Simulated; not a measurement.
## An extra electron or hole in a frame of liquid 29TiO2-71Al2O3 (mol %) from 2000 K (186 atoms)

Does an extra electron or hole in a frame of liquid 29TiO2-71Al2O3 (mol %) from 2000 K (186 atoms) stay spread out, or do the atoms trap it?

Method: Kohn-Sham DFT, PBE, PAW (set soft_2), plane waves.

**1. The starting structure**

The cell holds 186 atoms: 12 Ti, 60 Al and 114 O. Its edges and angles: a = 12.891 Å, b = 12.891 Å, c = 12.891 Å, α = 90.0°, β = 90.0°, γ = 90.0°. 186 atoms (12 Ti, 60 Al, 114 O) placed at random at 3.11 g/cm³, melted at 4000 K for 10 ps at fixed volume with the Morse and Coulomb pair potential with partial charges (Pedone, Malavasi, Menziani, Cormack and Segre, J. Phys. Chem. B 110, 11780 (2006)). Snapshot at the end of a hold of 10 ps at 2000 K and fixed volume.

Limits known from the start: The starting topology of bonds comes from the classical model, and needn't be the one that DFT or experiment would give. Only the Γ point is sampled, in a cell whose shortest periodic width is 13 Å. The liquid is relaxed first, so the results are those of a frozen frame at zero temperature.

**2. Single point at the start**

A single point comes first, to see the forces before anything moves.

input.yaml reads:

```yaml
crystal:
  lattice:
    - [12.8909, 0.0, 0.0]
    - [0.0, 12.8909, 0.0]
    - [0.0, 0.0, 12.8909]
  atoms:
    - { symbol: Ti, position: [0.91538, 0.29807, 0.86093] }
    - { symbol: Ti, position: [0.76609, 0.66756, 0.58145] }
    - { symbol: Ti, position: [0.99729, 0.05271, 0.89146] }
    - { symbol: Ti, position: [0.95289, 0.6193, 0.25168] }
    - { symbol: Ti, position: [0.19996, 0.29068, 0.8108] }
    - { symbol: Ti, position: [0.162, 0.1061, 0.5996] }
    - { symbol: Ti, position: [0.65614, 0.32022, 0.73959] }
    - { symbol: Ti, position: [0.87219, 0.38178, 0.54698] }
    - { symbol: Ti, position: [0.00963, 0.83418, 0.65248] }
    - { symbol: Ti, position: [0.50342, 0.2596, 0.51984] }
    - { symbol: Ti, position: [0.47718, 0.58153, 0.9432] }
    - { symbol: Ti, position: [0.89771, 0.1243, 0.66867] }
    - { symbol: Al, position: [0.81913, 0.1217, 0.44608] }
    - { symbol: Al, position: [0.33686, 0.44754, 0.74919] }
    - { symbol: Al, position: [0.90164, 0.89479, 0.26624] }
    - { symbol: Al, position: [0.32398, 0.44202, 0.50996] }
    - { symbol: Al, position: [0.71682, 0.6912, 0.35488] }
    - { symbol: Al, position: [0.06018, 0.74887, 0.42477] }
    - { symbol: Al, position: [0.21935, 0.8998, 0.96292] }
    - { symbol: Al, position: [0.50459, 0.71143, 0.27949] }
    - { symbol: Al, position: [0.38475, 0.04681, 0.29298] }
    - { symbol: Al, position: [0.6898, 0.97753, 0.72384] }
    - { symbol: Al, position: [0.42446, 0.95383, 0.83743] }
    - { symbol: Al, position: [0.82012, 0.95883, 0.04079] }
    - { symbol: Al, position: [0.31879, 0.28643, 0.26943] }
    - { symbol: Al, position: [0.7429, 0.16322, 0.01144] }
    - { symbol: Al, position: [0.37887, 0.53091, 0.32128] }
    - { symbol: Al, position: [0.40284, 0.63365, 0.50266] }
    - { symbol: Al, position: [0.36288, 0.68758, 0.13964] }
    - { symbol: Al, position: [0.66029, 0.36248, 0.11273] }
    - { symbol: Al, position: [0.39384, 0.03597, 0.58767] }
    - { symbol: Al, position: [0.20883, 0.64978, 0.61677] }
    [... 148 atom lines left out ...]
    - { symbol: O, position: [0.34527, 0.52362, 0.61568] }
    - { symbol: O, position: [0.9154, 0.52876, 0.07357] }
    - { symbol: O, position: [0.35489, 0.63909, 0.03114] }
    - { symbol: O, position: [0.52504, 0.31981, 0.15609] }
    - { symbol: O, position: [0.4846, 0.77722, 0.17559] }
    - { symbol: O, position: [0.29581, 0.74972, 0.67146] }
kpoints:
  mp_grid: { grid: [1, 1, 1] }
hamiltonian:
  xc: pbe
scf:
  occupations: { method: gaussian, width: 0.025 }
output:
  forces: true
```

Command:

```sh
$ dft run input.yaml --threads 4 --pin off --max-ram 15872MiB --backend cpu --events-out ev --progress --plain --runs-dir out
```

Numbers of over 12 decimals in the logs are rounded to 6 here.

Output:

```text
[...]
Pseudopotentials: kind: paw
Pseudopotential: Ti, paw, valence charge 12, recommended cutoff 420 eV (normal), Ti.paw
Pseudopotential: Al, paw, valence charge 3, recommended cutoff 420 eV (normal), Al.paw
Pseudopotential: O, paw, valence charge 6, recommended cutoff 420 eV (normal), O.paw
[...]
Crystal: 186 atoms, lattice volume = 2142.149 Å³
Basis set: ecut = 420 eV, 41923 PW (Γ), exchange–correlation on 180×180×180 points (8 copies of the dense FFT grid, shifted against one another)
Bands: 690, of which v1, the nominal top of the filled ones, is band 504 counted from 1 (503 counted from 0)
Symmetry: 1 space group operations
Space group: P1 (ITA 1), of the structure as read, at distance tolerance 1.3e-4 Å
k-points: 1
[...]
Initial density: superposition of atomic densities (neutral atoms: chi_scale 0, normalization atom), corrected by the library's trained network
Initial wavefunctions: pseudopotential atomic-orbital guess
[...]
SCF iter   1: F=—  HF=-127103.780973 eV  |F-HF|=—  |Δ(HF+E_count)|=         —  Δρ=4.64e-3  dr2=6.91e-1  ethr=1.77e-3  ⟨swp⟩=6.0  Hψ=2993  notcnv=0  defer=37
preconditioner: auto → Resta (q_TF=auto, 2.406 Å⁻¹)  ε∞=4.4  [insulator: Δε(μ)=1.398 eV  Ē_g=13.137 eV  σ=0.025 eV  W_gap=1.00  n_scr=484 (ndim 8)  ℏωp=24.2 eV  f_vac=0.056  D(μ)=0.00/eV (n_scr^D=0)  ε∞_Penn≈4.4]
SCF iter   2: F=—  HF=-127103.688537 eV  |F-HF|=—  |Δ(HF+E_count)|=   9.24e-2  Δρ=2.74e-3  dr2=1.76e-1  ethr=6.86e-5  ⟨swp⟩=3.0  Hψ=1307  notcnv=0  defer=180
SCF iter   3: F=—  HF=-127103.678240 eV  |F-HF|=—  |Δ(HF+E_count)|=   1.03e-2  Δρ=1.67e-3  dr2=9.32e-2  ethr=1.75e-5  ⟨swp⟩=3.0  Hψ=1021  notcnv=0  defer=74
automatic band count: iteration 3 solves 584 bands in place of 690: the levels show a gap, and the empty bands left out lie too high to hold charge; the band table lists the bands solved (type scf.n_extra_bands for more)
SCF iter   4: F=—  HF=-127103.669847 eV  |F-HF|=—  |Δ(HF+E_count)|=   8.39e-3  Δρ=8.43e-4  dr2=2.27e-2  ethr=9.25e-6  ⟨swp⟩=3.0  Hψ=1011  notcnv=0  defer=74
SCF iter   5: F=—  HF=-127103.667199 eV  |F-HF|=—  |Δ(HF+E_count)|=   2.65e-3  Δρ=3.47e-4  dr2=2.89e-3  ethr=2.25e-6  ⟨swp⟩=2.0  Hψ=1019  notcnv=0  defer=74
[...]
SCF iter  13: F=—  HF=-127103.667655 eV  |F-HF|=—  |Δ(HF+E_count)|=   1.17e-7  Δρ=2.01e-6  dr2=1.06e-7  ethr=9.92e-12  ⟨swp⟩=4.0  Hψ=1864  notcnv=0
SCF iter  14: F=-127103.667655 eV  HF=-127103.667655 eV  |F-HF|=4.71e-9  |Δ(HF+E_count)|=   1.41e-8  Δρ=1.05e-6  dr2=2.95e-8  ethr=9.92e-12  ⟨swp⟩=3.0  Hψ=1596  notcnv=0
SCF 1 converged in 14 iterations: F = -127103.667655 eV  dr2 = 2.95e-8
[...]
SCF converged after 14 iterations
Free energy (F): -127103.667655 eV
Harris-Foulkes:  -127103.667655 eV  (|F-HF|=4.71e-9)
Internal energy: -127103.667655 eV  (E = F + TS)
E sigma→0 (E₀):  -127103.667655 eV
Fermi energy:    6.623130 eV
--- Per-component energies (eV) ---
[...]
Σ components = -127103.667655   (vs F -127103.667655, Δ=0.00e0)
--- Forces (eV/Å), atoms counted from 1 ---
  atom   1  Ti     0.25893566    -1.21045117     2.38314735
  atom   2  Ti     0.73725914    -2.45263593    -0.99147131
  atom   3  Ti     1.43906405    -0.20781003     2.00316112
  atom   4  Ti     3.14959181    -1.63563570    -0.84074129
[...]
atom 186  O      0.12710807    -0.48275549     1.97691142
  max |Σ_I F_I| component: 1.01e-4 eV/Å
```

Elapsed: 67 s, on 4 threads of Arm Neoverse V1, shared host; peak memory 3.6 GiB; 4.3 min of CPU time.

In the SCF lines HF is the Harris–Foulkes energy and dr2 the Hartree energy of the density residual, in eV; the loop may stop once dr2 is under the threshold and the program's other checks hold. Hψ counts applications of the Hamiltonian.

The r.m.s. force at the start is 2.4 eV/Å.

**3. Relaxation**

With the cell held, the atoms are moved downhill towards a nearby minimum.

input.yaml reads:

```yaml
crystal:
  lattice:
    - [12.8909, 0.0, 0.0]
    - [0.0, 12.8909, 0.0]
    - [0.0, 0.0, 12.8909]
  atoms:
    [... the 186 atom lines of step 2 ...]
kpoints:
  mp_grid: { grid: [1, 1, 1] }
hamiltonian:
  xc: pbe
scf:
  occupations: { method: gaussian, width: 0.025 }
output:
  forces: true
relax:
  f_tol: 0.06
  max_steps: 150
```

Output:

```text
[...]
Crystal: 186 atoms, lattice volume = 2142.149 Å³
Basis set: ecut = 420 eV, 41923 PW (Γ), exchange–correlation on 180×180×180 points (8 copies of the dense FFT grid, shifted against one another)
Bands: 690, of which v1, the nominal top of the filled ones, is band 504 counted from 1 (503 counted from 0)
Symmetry: 1 space group operations
[...]
k-points: 1
[...]
SCF iter   1: F=—  HF=-127103.780973 eV  |F-HF|=—  |Δ(HF+E_count)|=         —  Δρ=4.64e-3  dr2=6.91e-1  ethr=1.77e-3  ⟨swp⟩=6.0  Hψ=2993  notcnv=0  defer=37
[...]
SCF iter   7: F=—  HF=-127103.667589 eV  |F-HF|=—  |Δ(HF+E_count)|=   5.57e-5  Δρ=9.34e-5  dr2=2.16e-4  ethr=1.23e-7  ⟨swp⟩=2.0  Hψ=1013  notcnv=0  defer=180
SCF iter   8: F=-127103.667641 eV  HF=-127103.667628 eV  |F-HF|=1.29e-5  |Δ(HF+E_count)|=   3.93e-5  Δρ=3.68e-5  dr2=3.39e-5  ethr=8.93e-9  ⟨swp⟩=2.0  Hψ=2196  notcnv=0
SCF 1 converged in 8 iterations: F = -127103.667641 eV  dr2 = 3.39e-5
[...]
relax step   1: F+E_penalty+E_count = -127103.66764129 eV  Δ(F+E_penalty+E_count) = +0.000e0 eV  max|allowed force component| = 8.593e0 eV/Å  Δτ_max = 0.0000 Å  (8 SCF iters, dr2 threshold 9.00e-5 eV, accepted)
[...]
relax step   2: F+E_penalty+E_count = -127132.71256200 eV  Δ(F+E_penalty+E_count) = -2.904e1 eV  max|allowed force component| = 5.203e0 eV/Å  Δτ_max = 0.1948 Å  (9 SCF iters, dr2 threshold 1.00e-4 eV, accepted)
[...]
relax step   3: F+E_penalty+E_count = -127153.09168457 eV  Δ(F+E_penalty+E_count) = -2.038e1 eV  max|allowed force component| = 1.964e0 eV/Å  Δτ_max = 0.1947 Å  (9 SCF iters, dr2 threshold 1.00e-4 eV, accepted)
relax step   4: F+E_penalty+E_count = -127161.07050396 eV  Δ(F+E_penalty+E_count) = -7.979e0 eV  max|allowed force component| = 1.452e0 eV/Å  Δτ_max = 0.1949 Å  (9 SCF iters, dr2 threshold 1.00e-4 eV, accepted)
relax step   5: F+E_penalty+E_count = -127164.93572380 eV  Δ(F+E_penalty+E_count) = -3.865e0 eV  max|allowed force component| = 1.204e0 eV/Å  Δτ_max = 0.2000 Å  (8 SCF iters, dr2 threshold 1.00e-4 eV, accepted)
relax step   6: F+E_penalty+E_count = -127167.96194923 eV  Δ(F+E_penalty+E_count) = -3.026e0 eV  max|allowed force component| = 9.790e-1 eV/Å  Δτ_max = 0.1999 Å  (8 SCF iters, dr2 threshold 1.00e-4 eV, accepted)
relax step   7: F+E_penalty+E_count = -127169.56537173 eV  Δ(F+E_penalty+E_count) = -1.603e0 eV  max|allowed force component| = 6.748e-1 eV/Å  Δτ_max = 0.2000 Å  (8 SCF iters, dr2 threshold 1.00e-4 eV, accepted)
relax step   8: F+E_penalty+E_count = -127170.55269492 eV  Δ(F+E_penalty+E_count) = -9.873e-1 eV  max|allowed force component| = 4.861e-1 eV/Å  Δτ_max = 0.1971 Å  (7 SCF iters, dr2 threshold 1.00e-4 eV, accepted)
relax step   9: F+E_penalty+E_count = -127171.08200972 eV  Δ(F+E_penalty+E_count) = -5.293e-1 eV  max|allowed force component| = 4.230e-1 eV/Å  Δτ_max = 0.2000 Å  (7 SCF iters, dr2 threshold 1.00e-4 eV, accepted)
relax step  10: F+E_penalty+E_count = -127171.44575561 eV  Δ(F+E_penalty+E_count) = -3.637e-1 eV  max|allowed force component| = 8.541e-1 eV/Å  Δτ_max = 0.1951 Å  (7 SCF iters, dr2 threshold 9.28e-5 eV, accepted)
relax step  11: F+E_penalty+E_count = -127171.81458549 eV  Δ(F+E_penalty+E_count) = -3.688e-1 eV  max|allowed force component| = 8.028e-1 eV/Å  Δτ_max = 0.2000 Å  (7 SCF iters, dr2 threshold 1.00e-4 eV, accepted)
relax step  12: F+E_penalty+E_count = -127172.25033699 eV  Δ(F+E_penalty+E_count) = -4.358e-1 eV  max|allowed force component| = 3.818e-1 eV/Å  Δτ_max = 0.1949 Å  (7 SCF iters, dr2 threshold 1.00e-4 eV, accepted)
relax step  13: F+E_penalty+E_count = -127172.70778235 eV  Δ(F+E_penalty+E_count) = -4.574e-1 eV  max|allowed force component| = 5.306e-1 eV/Å  Δτ_max = 0.2000 Å  (8 SCF iters, dr2 threshold 3.30e-5 eV, accepted)
relax step  14: F+E_penalty+E_count = -127173.01086328 eV  Δ(F+E_penalty+E_count) = -3.031e-1 eV  max|allowed force component| = 7.385e-1 eV/Å  Δτ_max = 0.1950 Å  (8 SCF iters, dr2 threshold 6.37e-5 eV, accepted)
relax step  15: F+E_penalty+E_count = -127173.47129843 eV  Δ(F+E_penalty+E_count) = -4.604e-1 eV  max|allowed force component| = 4.723e-1 eV/Å  Δτ_max = 0.2000 Å  (8 SCF iters, dr2 threshold 1.00e-4 eV, accepted)
relax step  16: F+E_penalty+E_count = -127173.85364977 eV  Δ(F+E_penalty+E_count) = -3.824e-1 eV  max|allowed force component| = 3.015e-1 eV/Å  Δτ_max = 0.2000 Å  (8 SCF iters, dr2 threshold 9.12e-5 eV, accepted)
relax step  17: F+E_penalty+E_count = -127173.79740792 eV  Δ(F+E_penalty+E_count) = +5.624e-2 eV  max|allowed force component| = 8.860e-1 eV/Å  Δτ_max = 0.1975 Å  (9 SCF iters, dr2 threshold 3.71e-5 eV, rejected (line search))
relax step  18: F+E_penalty+E_count = -127174.02957706 eV  Δ(F+E_penalty+E_count) = -1.759e-1 eV  max|allowed force component| = 2.215e-1 eV/Å  Δτ_max = 0.0987 Å  (12 SCF iters, accepted)
relax step  19: F+E_penalty+E_count = -127174.11877106 eV  Δ(F+E_penalty+E_count) = -8.919e-2 eV  max|allowed force component| = 2.834e-1 eV/Å  Δτ_max = 0.0974 Å  (7 SCF iters, dr2 threshold 2.00e-5 eV, accepted)
relax step  20: F+E_penalty+E_count = -127174.23307187 eV  Δ(F+E_penalty+E_count) = -1.143e-1 eV  max|allowed force component| = 2.242e-1 eV/Å  Δτ_max = 0.1500 Å  (7 SCF iters, dr2 threshold 4.34e-5 eV, accepted)
relax step  21: F+E_penalty+E_count = -127174.34217776 eV  Δ(F+E_penalty+E_count) = -1.091e-1 eV  max|allowed force component| = 6.066e-1 eV/Å  Δτ_max = 0.1951 Å  (8 SCF iters, dr2 threshold 3.15e-5 eV, accepted)
relax step  22: F+E_penalty+E_count = -127174.47683250 eV  Δ(F+E_penalty+E_count) = -1.347e-1 eV  max|allowed force component| = 9.442e-1 eV/Å  Δτ_max = 0.1977 Å  (7 SCF iters, dr2 threshold 1.00e-4 eV, accepted)
relax step  23: F+E_penalty+E_count = -127174.81902373 eV  Δ(F+E_penalty+E_count) = -3.422e-1 eV  max|allowed force component| = 1.791e-1 eV/Å  Δτ_max = 0.2000 Å  (7 SCF iters, dr2 threshold 1.00e-4 eV, accepted)
relax step  24: F+E_penalty+E_count = -127174.91060231 eV  Δ(F+E_penalty+E_count) = -9.158e-2 eV  max|allowed force component| = 1.959e-1 eV/Å  Δτ_max = 0.2000 Å  (12 SCF iters, accepted)
relax step  25: F+E_penalty+E_count = -127174.93106413 eV  Δ(F+E_penalty+E_count) = -2.046e-2 eV  max|allowed force component| = 2.337e-1 eV/Å  Δτ_max = 0.0413 Å  (11 SCF iters, accepted)
relax step  26: F+E_penalty+E_count = -127174.90332979 eV  Δ(F+E_penalty+E_count) = +2.773e-2 eV  max|allowed force component| = 2.069e-1 eV/Å  Δτ_max = 0.2000 Å  (8 SCF iters, dr2 threshold 5.46e-5 eV, rejected (line search))
relax step  27: F+E_penalty+E_count = -127174.95107517 eV  Δ(F+E_penalty+E_count) = -2.001e-2 eV  max|allowed force component| = 1.540e-1 eV/Å  Δτ_max = 0.0776 Å  (12 SCF iters, accepted)
relax step  28: F+E_penalty+E_count = -127174.94105772 eV  Δ(F+E_penalty+E_count) = +1.002e-2 eV  max|allowed force component| = 4.265e-1 eV/Å  Δτ_max = 0.1000 Å  (8 SCF iters, dr2 threshold 1.03e-5 eV, rejected (line search))
relax step  29: F+E_penalty+E_count = -127174.96581198 eV  Δ(F+E_penalty+E_count) = -1.474e-2 eV  max|allowed force component| = 1.754e-1 eV/Å  Δτ_max = 0.0486 Å  (10 SCF iters, accepted)
relax step  30: F+E_penalty+E_count = -127174.96713875 eV  Δ(F+E_penalty+E_count) = -1.327e-3 eV  max|allowed force component| = 4.740e-2 eV/Å  Δτ_max = 0.0500 Å  (7 SCF iters, dr2 threshold 1.34e-5 eV, accepted)
[...]
relax step  31: F+E_penalty+E_count = -127174.96714277 eV  Δ(F+E_penalty+E_count) = -4.015e-6 eV  max|allowed force component| = 4.726e-2 eV/Å  Δτ_max = 0.0000 Å  (5 SCF iters, accepted)
SCF converged after 5 iterations
Free energy (F): -127174.967143 eV
[...]
Internal energy: -127174.967143 eV  (E = F + TS)
E sigma→0 (E₀):  -127174.967143 eV
Fermi energy:    6.561156 eV
[...]
Σ components = -127174.967143   (vs F -127174.967143, Δ=0.00e0)
--- Forces (eV/Å), atoms counted from 1 ---
  atom   1  Ti    -0.00001532    -0.00349795    -0.01210279
  atom   2  Ti    -0.01343057    -0.01291634    -0.00929181
  atom   3  Ti     0.00000482    -0.01041179     0.00658505
  atom   4  Ti     0.00367650     0.02054437     0.02622273
[...]
atom 186  O      0.00947992    -0.00561627    -0.00312377
  max |Σ_I F_I| component: 9.87e-5 eV/Å
--- Relaxed structure (31 steps of the walk, 28 accepted, 0 SCFs on fresh bases) ---
  F+E_penalty+E_count = -127174.96714277 eV   max|allowed force component| = 4.726e-2 eV/Å
  atoms:
    - { symbol: Ti, position: [0.924956, 0.334058, 0.896427] }
    - { symbol: Ti, position: [0.749870, 0.623459, 0.580623] }
    - { symbol: Ti, position: [1.023007, 0.047627, 0.905831] }
    - { symbol: Ti, position: [0.981479, 0.626279, 0.251370] }
[...]
- { symbol: O, position: [0.292052, 0.754272, 0.683894] }
```

Run time: 24 min. Hardware: 4 threads; peak memory 3.7 GiB.

The relaxation converged after 31 steps, 71.3 eV below its start, with a largest force component of 0.047 eV/Å.

[end of part 1 of 4]

[Logs are printed without paths, hosts, clocks, repeated set-up lines and the standing remarks that a program may print on its own settings, such as how far it seeks lower states.]

[Hosts, paths, dates, database ids (printed as entryN), source tags and the programs' standing remarks are cut or masked in the printed files.]
